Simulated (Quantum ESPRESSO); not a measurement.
# Monolayer SrPb2N2: surface electronic structure, part 2 of 2

Aim: the bands that angle-resolved photoemission would see on monolayer SrPb2N2, and the vacuum level.

Quantum ESPRESSO 7.5; DFT, PBEsol, plane waves, ultrasoft GBRV pseudopotentials, scalar-relativistic (the session's first sound run).

So far. Step 2 (The crystal that the slab is cut from): At this level the gap is 0.32 eV on the k-mesh of the self-consistent run, which can miss the band edges.

### Step 7. Bands by layer

The bands are solved at chosen points on the fixed potential, and their plane-wave coefficients give each state's share by layer.

bands.in reads:

```
&control
  calculation = 'bands'
  prefix = 'pes'
  outdir = './tmp'
  pseudo_dir = './pp'
  verbosity = 'high'
/
&system
  ibrav = 0
  nat = 5
  ntyp = 3
  ecutwfc = 40.0
  ecutrho = 200.0
  occupations = 'smearing'
  nbnd = 32
  smearing = 'fd'
  degauss = 0.00147
/
&electrons
  conv_thr = 3e-08
  mixing_beta = 0.3
  electron_maxstep = 120
  mixing_mode = 'local-TF'
  diago_full_acc = .true.
/
ATOMIC_SPECIES
Pb 207.2000 pb_pbesol_v1.uspp.F.UPF
N 14.0070 n_pbesol_v1.2.uspp.F.UPF
Sr 87.6200 sr_pbesol_v1.uspp.F.UPF
CELL_PARAMETERS angstrom
 3.504228780 0.000000000 0.000000000
 -1.752114390 3.034751150 0.000000000
 0.000000000 0.000000000 20.807360460
ATOMIC_POSITIONS crystal
Pb 0.333333330 0.666666670 0.638475230
N 0.666666670 0.333333330 0.577171420
Sr 0.000000000 0.000000000 0.500000000
N 0.333333330 0.666666670 0.422828580
Pb 0.666666670 0.333333330 0.361524770
K_POINTS crystal
48
 0.33333333 0.33333333 0.00000000 1
 0.31666667 0.31666667 0.00000000 1
 0.30000000 0.30000000 0.00000000 1
 0.28333333 0.28333333 0.00000000 1
 0.26666667 0.26666667 0.00000000 1
 0.25000000 0.25000000 0.00000000 1
 ! [... 40 more points ...]
 0.36666667 0.26666667 0.00000000 1
 0.35000000 0.30000000 0.00000000 1
```

Launch:

```
> OMP_NUM_THREADS=1 mpirun -n 4 pw.x -nk 4 -in bands.in > bands.out
```

Wall time 2 min (4 MPI ranks of Arm Neoverse V1, shared host).

A(k,E), total over k along the path and E. Zero: valence-band maximum.

Values in eV⁻¹, 12 rows by 16 columns, each cell a mean:
```
1.75 2.02 2.31 1.66 3.10 2.33 1.75 2.00 2.74 2.21 0.85 1.38 1.66 2.10 1.79 1.70
1.43 2.07 2.33 2.84 1.84 1.79 2.04 1.92 1.69 2.02 1.80 0.67 0.26 0.40 1.79 1.47
1.61 1.32 1.66 1.73 1.44 0.34 0.24 0.26 0.81 1.69 1.38 0.93 0.92 0.84 0.59 1.53
0.79 0.70 0.29 0.17 0.50 1.55 1.27 1.51 1.13 0.39 1.05 1.64 1.59 1.64 1.44 0.86
0.11 0.11 0.10 0.11 0.13 0.23 0.66 0.39 0.16 0.12 0.14 0.20 0.29 0.20 0.13 0.11
0.23 0.27 0.41 0.66 0.94 1.21 1.70 1.43 1.06 0.84 0.79 0.59 0.58 0.48 0.26 0.22
1.70 1.68 1.74 2.10 2.73 3.27 3.11 3.28 2.92 2.64 2.25 2.14 1.93 1.62 1.73 1.72
1.81 1.81 2.05 2.08 1.69 0.98 0.66 0.75 1.45 1.50 1.38 1.20 1.49 1.81 1.77 1.80
1.59 1.71 1.33 0.70 0.19 0.09 0.08 0.08 0.12 0.57 1.11 1.57 1.49 1.57 1.71 1.60
0.28 0.14 0.09 0.07 0.05 0.04 0.04 0.04 0.04 0.07 0.10 0.12 0.14 0.14 0.15 0.28
0.05 0.04 0.04 0.05 0.03 0.02 0.02 0.02 0.03 0.05 0.05 0.04 0.04 0.04 0.04 0.05
0.02 0.02 0.03 0.17 0.05 0.01 0.01 0.01 0.04 0.19 0.15 0.02 0.02 0.02 0.02 0.02
```
Columns: k along the path (Å⁻¹) from 0 to 2.83; rows upwards: E (eV) from -6.5 to 5.79.

A(k,E), top over k along the path and E. Zero: valence-band maximum.

Values in eV⁻¹, 12 rows by 16 columns, each cell a mean:
```
0.58 0.77 0.93 0.39 0.85 0.56 0.41 0.46 0.78 0.55 0.24 0.59 0.73 0.94 0.77 0.57
0.60 0.80 0.83 1.04 0.56 0.37 0.42 0.40 0.40 0.74 0.71 0.28 0.10 0.14 0.67 0.61
0.73 0.60 0.77 0.80 0.65 0.13 0.07 0.08 0.35 0.75 0.55 0.28 0.26 0.24 0.24 0.70
0.37 0.32 0.13 0.07 0.22 0.71 0.58 0.69 0.51 0.17 0.46 0.71 0.69 0.72 0.65 0.40
0.05 0.05 0.04 0.04 0.05 0.10 0.30 0.17 0.07 0.05 0.06 0.09 0.13 0.09 0.06 0.05
0.10 0.12 0.17 0.27 0.38 0.52 0.75 0.62 0.44 0.34 0.33 0.26 0.26 0.22 0.11 0.10
0.76 0.72 0.72 0.89 1.17 1.41 1.32 1.41 1.25 1.13 0.97 0.94 0.86 0.71 0.76 0.76
0.73 0.77 0.92 0.93 0.72 0.38 0.23 0.27 0.60 0.66 0.61 0.54 0.66 0.80 0.75 0.73
0.74 0.78 0.58 0.30 0.08 0.04 0.03 0.03 0.05 0.24 0.47 0.67 0.64 0.68 0.77 0.74
0.13 0.06 0.04 0.03 0.02 0.02 0.01 0.01 0.02 0.03 0.04 0.05 0.06 0.06 0.07 0.13
0.02 0.02 0.02 0.02 0.01 0.01 0.01 0.01 0.01 0.02 0.02 0.02 0.02 0.02 0.02 0.02
0.01 0.01 0.01 0.08 0.02 0.01 0.01 0.01 0.02 0.09 0.07 0.01 0.01 0.01 0.01 0.01
```
Columns: k along the path (Å⁻¹) from 0 to 2.83; rows upwards: E (eV) from -6.5 to 5.79.

A(k,E), middle over k along the path and E. Zero: valence-band maximum.

Values in eV⁻¹, 12 rows by 16 columns, each cell a mean:
```
0.59 0.47 0.41 0.40 0.70 0.65 0.44 0.54 0.56 0.38 0.12 0.17 0.18 0.21 0.25 0.56
0.23 0.46 0.67 0.69 0.43 0.34 0.35 0.34 0.37 0.43 0.33 0.11 0.05 0.12 0.45 0.24
0.14 0.11 0.13 0.12 0.11 0.04 0.03 0.03 0.07 0.17 0.27 0.36 0.40 0.36 0.10 0.14
0.05 0.05 0.03 0.02 0.04 0.11 0.09 0.10 0.08 0.04 0.12 0.21 0.21 0.20 0.13 0.06
0.01 0.01 0.02 0.02 0.02 0.03 0.05 0.04 0.02 0.02 0.02 0.03 0.04 0.03 0.02 0.01
0.03 0.04 0.07 0.13 0.17 0.17 0.19 0.18 0.17 0.15 0.12 0.07 0.05 0.05 0.03 0.03
0.19 0.23 0.29 0.33 0.39 0.45 0.46 0.46 0.41 0.38 0.31 0.26 0.22 0.20 0.21 0.19
0.34 0.28 0.21 0.22 0.25 0.23 0.20 0.21 0.25 0.18 0.15 0.13 0.17 0.22 0.27 0.34
0.12 0.15 0.16 0.11 0.03 0.02 0.02 0.02 0.02 0.09 0.16 0.22 0.21 0.20 0.16 0.12
0.02 0.01 0.01 0.01 0.01 0.01 0.01 0.01 0.01 0.01 0.01 0.02 0.02 0.02 0.02 0.02
0.01 0.00 0.00 0.01 0.00 0.00 0.00 0.00 0.00 0.01 0.01 0.01 0.01 0.01 0.01 0.01
0.00 0.00 0.00 0.01 0.00 0.00 0.00 0.00 0.00 0.01 0.01 0.00 0.00 0.00 0.00 0.00
```
Columns: k along the path (Å⁻¹) from 0 to 2.83; rows upwards: E (eV) from -6.5 to 5.79.

Peaks of A(k,E) at the labelled points: for each region the eleven nearest the zero at most, each over 6 % of that point's highest, and the highest may be left out; weight and spread sum the levels within three half widths or 0.3 eV, so near peaks share levels. Peaks of the spectral function, the first 40 of 73 rows:

```tsv
point	weight on	E (eV)	A (1/eV)	weight near the peak	rms spread of levels (eV)
K	total	-3.34	2.303	1	0
K	total	-2.7	2.426	1	0
K	total	-1.96	4.422	2	0
K	total	-0.74	4.336	2	0
K	total	2.7	2.733	2	0.138
K	total	2.96	2.78	2	0.138
K	total	3.82	4.391	2	0
K	total	5.42	4.393	2	0
K	top	-3.34	1.083	0.473	0
K	top	-2.7	1.131	0.472	0
K	top	-1.96	1.752	0.787	0
K	top	-0.74	1.94	0.897	0
K	top	2.7	1.283	0.951	0.138
K	top	2.96	1.323	0.951	0.138
K	top	3.82	1.882	0.857	0
K	top	5.42	1.408	0.637	0
K	middle	-3.34	0.136	0.055	0
K	middle	-2.7	0.164	0.056	0
K	middle	-1.96	0.918	0.426	0
K	middle	-0.74	0.455	0.206	0
K	middle	2.7	0.167	0.097	0.133
K	middle	3.82	0.625	0.285	0
K	middle	5.42	1.574	0.725	0
Γ	total	-1.38	2.633	1	0
Γ	total	-0.92	4.784	2	0
Γ	total	-0.34	5.014	3	0.14
Γ	total	1.62	2.333	1	0
Γ	total	2.22	2.321	1	0
Γ	total	4.24	2.549	1	0
Γ	total	4.72	4.536	2	0.004
Γ	total	5.68	2.898	3	0.172
Γ	top	-1.38	0.876	0.306	0
Γ	top	-0.92	2.038	0.857	0
Γ	top	-0.34	2.328	1.367	0.137
Γ	top	1.62	1.079	0.466	0
Γ	top	2.22	1.069	0.465	0
Γ	top	4.24	0.443	0.158	0
Γ	top	4.72	1.046	0.466	0.004
Γ	top	5.68	0.714	0.633	0.18
Γ	middle	-1.4	0.888	0.387	0
```

States with weight above 0.08 nearest the zero at K of the zone, within the window kept, -6.8 to 5.9 eV (levels that the program groups as degenerate share a row):

```tsv
E (eV)	weight, total	weight, top	weight, middle
-3.34	1.00	0.47	0.06
-2.71	1.00	0.47	0.06
-1.96	2.00	0.79	0.43
-0.75	2.00	0.90	0.21
2.69	1.00	0.47	0.06
2.97	1.00	0.48	0.04
3.83	2.00	0.86	0.28
5.42	2.00	0.64	0.72
```

States with weight above 0.08 nearest the zero at Γ of the zone, within the window kept, -6.8 to 5.9 eV (levels that the program groups as degenerate share a row):

```tsv
E (eV)	weight, total	weight, top	weight, middle
-1.40	1.00	0.31	0.39
-0.92	2.00	0.86	0.28
-0.35	2.00	0.95	0.11
-0.05	1.00	0.42	0.16
1.62	1.00	0.47	0.06
2.22	1.00	0.47	0.06
4.22	1.00	0.16	0.04
4.72	1.00	0.20	0.46
4.73	1.00	0.27	0.02
5.67	1.00	0.27	0.07
```

States with weight above 0.08 nearest the zero at M of the zone, within the window kept, -6.8 to 5.9 eV (levels that the program groups as degenerate share a row):

```tsv
E (eV)	weight, total	weight, top	weight, middle
-3.08	1.00	0.42	0.15
-2.52	1.00	0.43	0.13
-1.70	1.00	0.46	0.09
-1.29	1.00	0.40	0.20
-1.16	1.00	0.47	0.06
-0.34	1.00	0.46	0.08
1.90	1.00	0.44	0.11
2.20	1.00	0.43	0.14
3.35	1.00	0.25	0.49
5.20	1.00	0.48	0.04
```

### Step 8. With spin–orbit coupling: self-consistent run

This step: DFT, PBEsol, plane waves, norm-conserving PseudoDojo pseudopotentials, with spin-orbit coupling (Quantum ESPRESSO 7.5).

Spin–orbit coupling splits and shifts levels of heavy atoms, so the bands are solved again with spinors.

scf.in reads:

```
&control
  calculation = 'scf'
  prefix = 'pes'
  outdir = './tmp'
  pseudo_dir = './pp'
  tprnfor = .true.
/
&system
  ibrav = 0
  nat = 5
  ntyp = 3
  ecutwfc = 84.0
  ecutrho = 336.0
  occupations = 'smearing'
  nbnd = 64
  smearing = 'fd'
  degauss = 0.00147
  noncolin = .true.
  lspinorb = .true.
/
&electrons
  conv_thr = 3e-08
  mixing_beta = 0.3
  electron_maxstep = 120
  mixing_mode = 'local-TF'
/
ATOMIC_SPECIES
Pb 207.2000 Pb.upf
N 14.0070 N.upf
Sr 87.6200 Sr.upf
CELL_PARAMETERS angstrom
 3.504228780 0.000000000 0.000000000
 -1.752114390 3.034751150 0.000000000
 0.000000000 0.000000000 20.807360460
ATOMIC_POSITIONS crystal
Pb 0.333333330 0.666666670 0.638475230
N 0.666666670 0.333333330 0.577171420
Sr 0.000000000 0.000000000 0.500000000
N 0.333333330 0.666666670 0.422828580
Pb 0.666666670 0.333333330 0.361524770
K_POINTS automatic
12 12 1 0 0 0
```

Launch:

```
> OMP_NUM_THREADS=1 mpirun -n 4 pw.x -nk 4 -in scf.in > scf.out
```

It took 7.7 min on 4 MPI ranks.

Numbers from this step:

- free energy: -5310.1078 eV
- Fermi energy: 2.409 eV
- gap on the k-mesh: 1.552 eV

### Step 9. With spin–orbit coupling: planar potential

pp.in reads:

```
&inputpp
  prefix = 'pes'
  outdir = './tmp'
  filplot = 'v.dat'
  plot_num = 11
/
```

average.in reads:

```
1
v.dat
1.0
400
3
3.779
```

Launch:

```
> OMP_NUM_THREADS=1 pp.x -in pp.in > pp.out
> OMP_NUM_THREADS=1 average.x < average.in > average.out
```

Elapsed: 2 s, on 1 MPI rank.

This step gave:

```yaml
ionisation_potential_upper_face: 4.879 eV
upper_vacuum_level_less_the_lowest_empty_level_kohn_sham_affinity: 3.327 eV
ionisation_potential_lower_face: 4.879 eV
```

From the valence-band maximum. The planar mean, electrostatic potential by z:

```tsv
z (Å)	planar mean, electrostatic potential (eV)
0.0	4.88
0.5	4.88
1.0	4.88
1.5	4.88
2.0	4.88
2.5	4.88
3.0	4.88
3.5	4.88
4.0	4.87
4.5	4.86
5.0	4.81
5.5	4.61
6.0	3.86
6.5	1.07
7.0	-6.67
7.5	-12.6
8.0	-7.96
8.5	-4.27
9.0	-3.25
9.5	-1.04
10.0	-12.0
10.5	-21.1
11.0	-5.94
11.5	-0.623
12.0	-4.60
12.5	-4.48
13.0	-10.7
13.5	-11.4
14.0	-3.25
14.5	2.59
15.0	4.26
15.5	4.71
16.0	4.83
16.5	4.87
17.0	4.88
17.5	4.88
18.0	4.88
18.5	4.88
19.0	4.88
19.5	4.88
20.0	4.88
20.5	4.88
```

### Step 10. With spin–orbit coupling

The bands are solved at chosen points on the fixed potential.

Edit bands.in of step 7 so:

```diff
@@ -11,8 +11,10 @@
   ntyp = 3
-  ecutwfc = 40.0
-  ecutrho = 200.0
+  ecutwfc = 84.0
+  ecutrho = 336.0
   occupations = 'smearing'
-  nbnd = 32
+  nbnd = 64
   smearing = 'fd'
   degauss = 0.00147
+  noncolin = .true.
+  lspinorb = .true.
 /
@@ -26,5 +28,5 @@
 ATOMIC_SPECIES
-Pb 207.2000 pb_pbesol_v1.uspp.F.UPF
-N 14.0070 n_pbesol_v1.2.uspp.F.UPF
-Sr 87.6200 sr_pbesol_v1.uspp.F.UPF
+Pb 207.2000 Pb.upf
+N 14.0070 N.upf
+Sr 87.6200 Sr.upf
 CELL_PARAMETERS angstrom
@@ -40,3 +42,3 @@
 K_POINTS crystal
-48
+61
  0.33333333 0.33333333 0.00000000 1
@@ -47,4 +49,4 @@
  0.25000000 0.25000000 0.00000000 1
- ! [... 40 more points ...]
- 0.36666667 0.26666667 0.00000000 1
- 0.35000000 0.30000000 0.00000000 1
+ ! [... 53 more points ...]
+ 0.34166667 0.31666667 0.00000000 1
+ 0.33333333 0.33333333 0.00000000 1
```

Launch:

```
> OMP_NUM_THREADS=1 mpirun -n 4 pw.x -nk 4 -in bands.in > bands.out
```

Wall time 14 min (4 MPI ranks).

This step gave:

* gap on the path: 1.552 eV
* least direct gap on the path: 1.576 eV
* valence top on path: -2.00e-4 eV

Electronic bands along the path, in eV, zero at the valence-band maximum; v1 is the highest filled band, c1 the lowest empty one:

```tsv
point	v4	v3	v2	v1	c1	c2	c3	c4
K	-0.70	-0.70	-0.67	-0.67	2.56	2.56	3.13	3.13
halfway	-0.49	-0.49	-0.40	-0.40	3.12	3.12	3.66	3.66
Γ	-0.32	-0.32	-0.02	-0.02	1.55	1.55	2.18	2.18
halfway	-0.70	-0.70	-0.25	-0.25	2.80	2.80	3.28	3.28
M	-1.18	-1.18	-0.28	-0.28	1.87	1.87	2.17	2.17
halfway	-0.86	-0.86	-0.49	-0.49	2.33	2.33	2.49	2.49
K	-0.70	-0.70	-0.67	-0.67	2.56	2.56	3.13	3.13
```

The path shows an indirect gap of 1.55 eV (valence top between K and Γ, conduction bottom at Γ). The least direct gap is 1.58 eV.

### Step 11. Constant-energy maps: self-consistent run

This step: DFT, PBEsol, plane waves, ultrasoft GBRV pseudopotentials, scalar-relativistic (Quantum ESPRESSO 7.5).

Analysers record intensity over the zone at fixed energy, so the same weights are taken on a square grid of wave vectors.

Edit scf.in of step 8 so:

```diff
@@ -11,10 +11,8 @@
   ntyp = 3
-  ecutwfc = 84.0
-  ecutrho = 336.0
+  ecutwfc = 40.0
+  ecutrho = 200.0
   occupations = 'smearing'
-  nbnd = 64
+  nbnd = 32
   smearing = 'fd'
   degauss = 0.00147
-  noncolin = .true.
-  lspinorb = .true.
 /
@@ -27,5 +25,5 @@
 ATOMIC_SPECIES
-Pb 207.2000 Pb.upf
-N 14.0070 N.upf
-Sr 87.6200 Sr.upf
+Pb 207.2000 pb_pbesol_v1.uspp.F.UPF
+N 14.0070 n_pbesol_v1.2.uspp.F.UPF
+Sr 87.6200 sr_pbesol_v1.uspp.F.UPF
 CELL_PARAMETERS angstrom
```

Launch:

```
> OMP_NUM_THREADS=1 mpirun -n 4 pw.x -nk 4 -in scf.in > scf.out
```

Wall time 50 s (4 MPI ranks).

This step gave:

| Property | Result |
| --- | --- |
| free energy | -5960.4073 eV |
| Fermi energy | 3.015 eV |
| gap on the k-mesh | 1.621 eV |

### Step 12. Maps in the surface zone

bands.in reads:

```
&control
  calculation = 'bands'
  prefix = 'pes'
  outdir = './tmp'
  pseudo_dir = './pp'
  verbosity = 'high'
/
&system
  ibrav = 0
  nat = 5
  ntyp = 3
  ecutwfc = 40.0
  ecutrho = 200.0
  occupations = 'smearing'
  nbnd = 32
  smearing = 'fd'
  degauss = 0.00147
/
&electrons
  conv_thr = 3e-08
  mixing_beta = 0.3
  electron_maxstep = 120
  mixing_mode = 'local-TF'
  diago_full_acc = .true.
/
ATOMIC_SPECIES
Pb 207.2000 pb_pbesol_v1.uspp.F.UPF
N 14.0070 n_pbesol_v1.2.uspp.F.UPF
Sr 87.6200 sr_pbesol_v1.uspp.F.UPF
CELL_PARAMETERS angstrom
 3.504228780 0.000000000 0.000000000
 -1.752114390 3.034751150 0.000000000
 0.000000000 0.000000000 20.807360460
ATOMIC_POSITIONS crystal
Pb 0.333333330 0.666666670 0.638475230
N 0.666666670 0.333333330 0.577171420
Sr 0.000000000 0.000000000 0.500000000
N 0.333333330 0.666666670 0.422828580
Pb 0.666666670 0.333333330 0.361524770
K_POINTS crystal
122
 0.29950950 -0.25639730 0.00000000 1
 0.36955860 -0.29142180 0.00000000 1
 0.43960760 -0.32644630 0.00000000 1
 -0.49034330 -0.36147090 0.00000000 1
 -0.42029430 -0.39649540 0.00000000 1
 -0.35024520 -0.43151990 0.00000000 1
 ! [... 114 more points ...]
 -0.07004900 0.03502450 0.00000000 1
 0.00000000 0.00000000 0.00000000 1
```

Launch:

```
> OMP_NUM_THREADS=1 mpirun -n 4 pw.x -nk 4 -in bands.in > bands.out
```

Elapsed: 5.3 min, on 4 MPI ranks.

A(k, E = -0.30 eV), top over kx and ky. Zero: valence-band maximum; centre [0, 0, 0]; axes [1, 0, 0], [0, 1, 0].

Ten even steps from '_' (0.20 eV⁻¹) to '@' (2.18 eV⁻¹):
```
------..________..------..________..------
==--..__________..------..__________..--==
==::..__________..------..__________..::==
====::__________..------..__________::====
------::..______::======::______..::------
--==----::......----------......::----==--
==--------------==========--------------==
....::--------==--::::::--==--------::....
______..------==::..::..::==------..______
________::====::::--++--::::====::________
________..::==::::++@@++::::==::..________
________::====::::--++--::::====::________
______..------==::..::..::==------..______
....::--------==--::::::--==--------::....
==--------------==========--------------==
--==----::......----------......::----==--
------::..______::======::______..::------
====::__________..------..__________::====
==::..__________..------..__________..::==
==--..__________..------..__________..--==
------..________..------..________..------
```
Columns: kx (Å⁻¹) from -1.26 to 1.26; rows upwards: ky (Å⁻¹) from -1.26 to 1.26.

A(k, E = -0.80 eV), top over kx and ky. Zero: valence-band maximum; centre [0, 0, 0]; axes [1, 0, 0], [0, 1, 0].

Values in eV⁻¹, 12 rows by 16 columns, each cell a mean:
```
0.91 0.85 0.97 1.31 1.47 1.17 0.88 0.67 0.67 0.88 1.17 1.47 1.31 0.97 0.85 0.91
0.54 0.60 0.90 1.48 1.62 1.42 0.75 0.43 0.43 0.75 1.42 1.62 1.48 0.90 0.60 0.54
1.17 0.91 0.75 0.95 1.20 0.86 0.86 0.91 0.91 0.86 0.86 1.20 0.95 0.75 0.91 1.17
1.00 0.66 0.37 0.55 0.93 0.59 0.53 1.18 1.18 0.53 0.59 0.93 0.55 0.37 0.66 1.00
0.98 0.84 0.61 0.86 1.20 1.22 1.19 1.54 1.54 1.19 1.22 1.20 0.86 0.61 0.84 0.98
1.50 1.48 0.98 0.69 0.69 1.34 1.54 1.35 1.35 1.54 1.34 0.69 0.69 0.98 1.48 1.50
1.50 1.48 0.98 0.69 0.69 1.34 1.54 1.35 1.35 1.54 1.34 0.69 0.69 0.98 1.48 1.50
0.98 0.84 0.61 0.86 1.20 1.22 1.19 1.54 1.54 1.19 1.22 1.20 0.86 0.61 0.84 0.98
1.00 0.66 0.37 0.55 0.93 0.59 0.53 1.18 1.18 0.53 0.59 0.93 0.55 0.37 0.66 1.00
1.17 0.91 0.75 0.95 1.20 0.86 0.86 0.91 0.91 0.86 0.86 1.20 0.95 0.75 0.91 1.17
0.54 0.60 0.90 1.48 1.62 1.42 0.75 0.43 0.43 0.75 1.42 1.62 1.48 0.90 0.60 0.54
0.91 0.85 0.97 1.31 1.47 1.17 0.88 0.67 0.67 0.88 1.17 1.47 1.31 0.97 0.85 0.91
```
Columns: kx (Å⁻¹) from -1.26 to 1.26; rows upwards: ky (Å⁻¹) from -1.26 to 1.26.

In the map at -0.30 eV the intensity peaks 0.00 Å⁻¹ from the map's centre (the map runs past the first zone), and 54 % of the points pass 30 % of that peak; the grid step of 0.13 Å⁻¹ is coarse against sharp contours.

### Step 13. Another try: self-consistent run

In this try the input is made faulty on purpose, to show what that does.

This step: DFT, PBEsol, plane waves, ultrasoft GBRV pseudopotentials, scalar-relativistic; changed: mixing_beta = 1.5 (Quantum ESPRESSO 7.5).

Edit scf.in of step 11 so:

```diff
@@ -20,5 +20,6 @@
   conv_thr = 3e-08
-  mixing_beta = 0.3
-  electron_maxstep = 120
-  mixing_mode = 'local-TF'
+  mixing_beta = 1.5
+  electron_maxstep = 100
+  mixing_mode = 'plain'
+  mixing_ndim = 1
 /
```

Launch:

```
> OMP_NUM_THREADS=1 mpirun -n 4 pw.x -nk 4 -in scf.in > scf.out
```

Run time: 3.3 min. Hardware: 4 MPI ranks.

Residual by cycle:

cycle, log10 residual and a bar from the least value:
```
        1        1.6 
        2        4.0 ####################
        3        2.6 ########
        5        3.2 ##############
        6        4.1 ######################
        7        2.8 ##########
        8        4.5 #########################
        9        4.0 #####################
       10        4.5 #########################
       12        4.8 ############################
       13        4.7 ###########################
       14        5.1 ##############################
```

The run was cut off at its time limit.

After 14 cycles the residual stands at 1.2e5.

The fault put into the input: mixing far too strong (mixing_beta = 1.5).

### Step 14. Summary of results

| Quantity | Value |
| --- | --- |
| ionisation potential | 4.77 eV |
| electron affinity (Kohn–Sham) | 3.15 eV |

In words: The valence top of monolayer SrPb2N2 lies 4.77 eV below the vacuum and the lowest empty level 3.15 eV without spin–orbit coupling (4.88 and 3.33 eV with it). The gap on the path is indirect, from a point between K and Γ to Γ; with spin–orbit coupling it is nearly direct (the least direct gap, at Γ, is within 0.03 eV), 1.55 eV. The scalar-relativistic gap is 1.30 eV wider than in the crystal as given, the usual direction, since the bands that disperse along the stacking narrow in few sheets; relaxation of the sheet may add to it. At 21.2 eV the valence spectrum has its highest listed peaks within 10.1 eV at 0.7 eV (N 2p), 1.6 eV (N 2p), 2.7 eV (N 2p) and 6.9 eV (N 2p). At 1486.7 eV the valence spectrum has its highest listed peaks within 13 eV at 0.7 eV (mixed, Pb 6p leading), 1.6 eV (mixed, Pb 6p leading), 2.7 eV (Pb 6p), 6.9 eV (Pb 6s) and 12.0 eV (Pb 5d), and the deeper Pb 5d line at 15.7 eV is higher still (without the spin–orbit splitting that a measurement shows). The shell named is the one with most of the intensity, cross sections included, not always the one with most states there. The structure comes from a computed Materials Project entry, not from a measurement. Semilocal functionals put filled localised shells such as Pb 5d too near the top of the filled states. The affinity uses the Kohn–Sham gap, which is too small, so the true affinity is lower and the true ionisation potential usually higher.

[Logs are printed without paths, hosts, clocks, repeated set-up lines and the standing remarks that a program may print on its own settings, such as how far it seeks lower states.]

[Hosts, paths, dates, database ids (printed as entryN), source tags and the programs' standing remarks are cut or masked in the printed files.]

[Maps of the electrostatic potential energy from the unnamed code leave out the sawtooth potential of an applied field or a dipole correction, so their vacuum need not be flat; work functions include it.]
